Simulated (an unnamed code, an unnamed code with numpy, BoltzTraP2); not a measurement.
# Carriers in BeTe, part 2 of 2

Aim: where do the bands of BeTe have their extrema, how heavy are electrons and holes, and what Seebeck coefficient follows?

unnamed code; DFT PBE, scalar-relativistic, plane waves, PAW.

So far, gap on the ground-state mesh (eV): step 2 (a first look on a coarse mesh) 1.86; step 3 (relaxation) 2.03; step 5 (bands over the whole zone) 2.03; step 6 (effective masses) 2.03.

The database entry behind the starting cell differs from later determinations by our own check (an axis about 1.5 % short against later determinations), so it need not match the best structure at ambient conditions.

### 7. Transport from the interpolated bands (continued)

Density of states against energy, zero at the valence-band maximum; read off at these points:

energy (eV), density of states (states/eV/cell) and a bar:
```
    -1.48       1.53 ############################
    -1.40       1.50 ############################
    -1.20       1.42 ##########################
    -1.00       1.01 ###################
    -0.80       0.75 ##############
    -0.60       0.59 ###########
    -0.40       0.38 #######
    -0.20       0.25 #####
     0.00       0.01 
     0.20       0.00 
     0.40       0.00 
     0.60       0.00 
     0.80       0.00 
     1.00       0.00 
     1.20       0.00 
     1.40       0.00 
     1.60       0.00 
     1.80       0.00 
     2.00       0.00 
     2.20       0.16 ###
     2.40       0.28 #####
     2.60       0.43 ########
     2.80       0.61 ###########
     3.00       0.80 ###############
     3.20       1.19 ######################
     3.40       1.63 ##############################
```

Settings: bands on 20×20×20 points, 1607 star functions (5 a point), sums on 120×120×120; no shift of the gap.

The thermal density-of-states mass of electrons, 1.1 mₑ, agrees with 1.0 mₑ from the curvature and the valley count.

### 8. The same bands in BoltzTraP2

BoltzTraP2 reads the same dense bands, as an independent check.

This step: DFT PBE, scalar-relativistic, plane waves, PAW; rigid bands, constant relaxation time (BoltzTraP2 26.3.1).

Run with:

```
$ btp2 -vv -n 2 interpolate -m 3 -e -0.11 -E 0.11 boltztrap.boltztrap
$ btp2 -vv -n 2 integrate interpolation.bt2 200:900:200
```

Wall time 6 s (2 threads of Arm Neoverse V2, shared host); peak memory 0.42 GiB; 6.4 s of CPU time.

Resolved: 1.6 or more steps of the interpolation mesh to the thermal or Fermi wavevector, and some 400 points in the thermal shell; interpolated between the rows of .condtens and .halltens to the stated doping; x, y and z agree. Transport, by row, the first 40 of 48 rows:

```csv
T (K),"doping (cm^-3, + holes)",mu - E_VBM (eV),S x (uV/K),sigma/tau x (1/(Ω m s)),kappa_e/tau x (W/(m K s)),"R_H xyz, B along z (cm³/C)",resolved by the mesh
200,-1.00e21,2.338,-30.2,6.38e19,2.67e14,-0.00382,no
200,-3.00e20,2.176,-51.6,2.06e19,8.90e13,-0.0161,no
200,-1.00e20,2.099,-97,7.20e18,2.87e13,-0.052,no
200,-3.00e19,2.052,-160.4,2.16e18,9.09e12,-0.176,no
200,-1.00e19,2.025,-249,7.46e17,2.64e12,-0.513,no
200,-1.00e18,1.982,-449.8,7.32e16,2.39e11,-5.28,no
200,1.00e18,0.0496,504.9,6.26e16,2.67e11,6.1,no
200,1.00e19,0.0067,310.3,6.54e17,2.70e12,0.596,no
200,3.00e19,-0.018,223.8,2.08e18,7.81e12,0.19,no
200,1.00e20,-0.0539,124.8,7.59e18,2.54e13,0.0496,no
200,3.00e20,-0.112,61.1,1.90e19,1.01e14,0.0194,no
200,1.00e21,-0.2499,39.9,5.60e19,3.01e14,0.00501,no
400,-1.00e21,2.333,-48.2,6.01e19,5.60e14,-0.00415,no
400,-3.00e20,2.169,-92.6,1.98e19,1.72e14,-0.0164,no
400,-1.00e20,2.084,-158.4,6.88e18,5.54e13,-0.0517,no
400,-3.00e19,2.024,-249.1,2.10e18,1.62e13,-0.174,no
400,-1.00e19,1.981,-339.6,7.05e17,5.30e12,-0.523,no
400,-1.00e18,1.899,-536.4,7.07e16,5.24e11,-5.23,no
400,1.00e18,0.1401,582.5,6.91e16,4.63e11,5.4,no
400,1.00e19,0.0591,384.5,6.94e17,4.67e12,0.537,no
400,3.00e19,0.0178,290.6,2.09e18,1.42e13,0.177,no
400,1.00e20,-0.0352,190.1,6.98e18,5.00e13,0.0522,no
400,3.00e20,-0.1048,111.9,2.00e19,1.63e14,0.0171,no
400,1.00e21,-0.2455,57.9,5.95e19,5.71e14,0.0049,no
600,-1.00e21,2.327,-71.3,5.94e19,8.22e14,-0.00411,yes
600,-3.00e20,2.156,-130.1,1.94e19,2.44e14,-0.016,no
600,-1.00e20,2.061,-206.1,6.69e18,7.90e13,-0.0502,yes
600,-3.00e19,1.984,-302.2,2.04e18,2.33e13,-0.17,yes
600,-1.00e19,1.923,-394.6,6.82e17,7.71e12,-0.511,yes
600,-1.00e18,1.801,-591.9,6.83e16,7.66e11,-5.11,yes
600,1.00e18,0.2451,628.3,6.77e16,6.86e11,5.23,yes
600,1.00e19,0.1248,430.2,6.77e17,6.90e12,0.522,yes
600,3.00e19,0.0652,336.2,2.03e18,2.09e13,0.173,yes
600,1.00e20,-0.0066,235.3,6.72e18,7.17e13,0.0515,yes
600,3.00e20,-0.0902,150.3,1.96e19,2.26e14,0.0168,no
600,1.00e21,-0.2386,80.4,5.98e19,7.88e14,0.00488,yes
800,-1.00e21,2.317,-94.2,5.88e19,1.07e15,-0.00402,yes
800,-3.00e20,2.138,-162.2,1.90e19,3.14e14,-0.0155,no
800,-1.00e20,2.029,-243.4,6.52e18,1.02e14,-0.0486,yes
800,-3.00e19,1.934,-341.9,1.98e18,3.04e13,-0.164,yes
```

Where its mesh resolves the carriers it lies within 1 µV/K of the own sums, in the mean over directions.

### 9. Summary of results

```yaml
gap: 2.028 eV, indirect
valence_band_maximum: Γ
conduction_band_minimum: X
electron_masses_m: 0.258, 0.258, 1.88
electron_valleys: 3
hole_masses_along_100_from_the_top_branch_down_m: 0.354, 0.354, 0.198
hole_masses_along_111_from_the_top_branch_down_m: 0.838, 0.838, 0.12
seebeck_coefficient_at_300_k_n_type_1e19_cm_minus3_x_y_z: -303, -303, -303 µV/K
seebeck_coefficient_at_300_k_p_type_1e19_cm_minus3_x_y_z: 349, 349, 349 µV/K
```

BeTe has an indirect gap of 2.03 eV at this level, from Γ to X, with conductivity masses of 0.36 mₑ (from the curvature) for electrons and 0.41 mₑ (thermal average) for holes. The conduction valley is strongly anisotropic: its heaviest mass is 7.3 times its lightest. The valence top is 3-fold degenerate, so holes have several branches whose masses depend on direction. Spin–orbit coupling, left out here, would split a branch off, which lowers the hole density of states and the p-type Seebeck coefficient. At 1e20 cm⁻³ and 300 K the power factor over τ is larger for holes, by a factor of 1.6; equal relaxation times are assumed, which favours heavy bands. BoltzTraP2 and the finer own interpolation differ by 0 µV/K in the median over 10 shared points, 1 at most. Between 1e17 and 1e18 cm⁻³ the Seebeck coefficient of holes falls by 198 µV/K, the (k/e) ln 10 = 198 µV/K a decade of a non-degenerate gas. The Lorenz number goes from 1.84 there (1.86 for one parabolic band at constant τ) to 2.37 at 1e21 cm⁻³, near the degenerate limit of 2.44, in 1e-8 V²/K². Semilocal functionals usually give gaps that are too small, and light masses that are too light along with them. Spin–orbit coupling is left out, which can shift and split bands of the heavier elements.

Calculation against experiment:

| quantity | measured | PBE |
| --- | --- | --- |
| band gap (least gap) (eV) | 2.7 | 2.03 (-0.67 eV) |

Measured values from arxiv:cond-mat/9712266 (1997).

How well it matches: The band gap is off by -0.67 eV. Local and semilocal functionals usually give gaps below the measured ones. Spin-orbit coupling, left out here, can change the gap with such heavy elements. Zero-point and thermal motion shift the measured gap.

[Launcher and loader lines and one remark on files are left out of these logs.]

[Logs are printed without paths, hosts, clocks, repeated set-up lines and the standing remarks that a program may print on its own settings, such as how far it seeks lower states.]

[Hosts, paths, dates, database ids (printed as entryN), source tags and the programs' standing remarks are cut or masked in the printed files.]
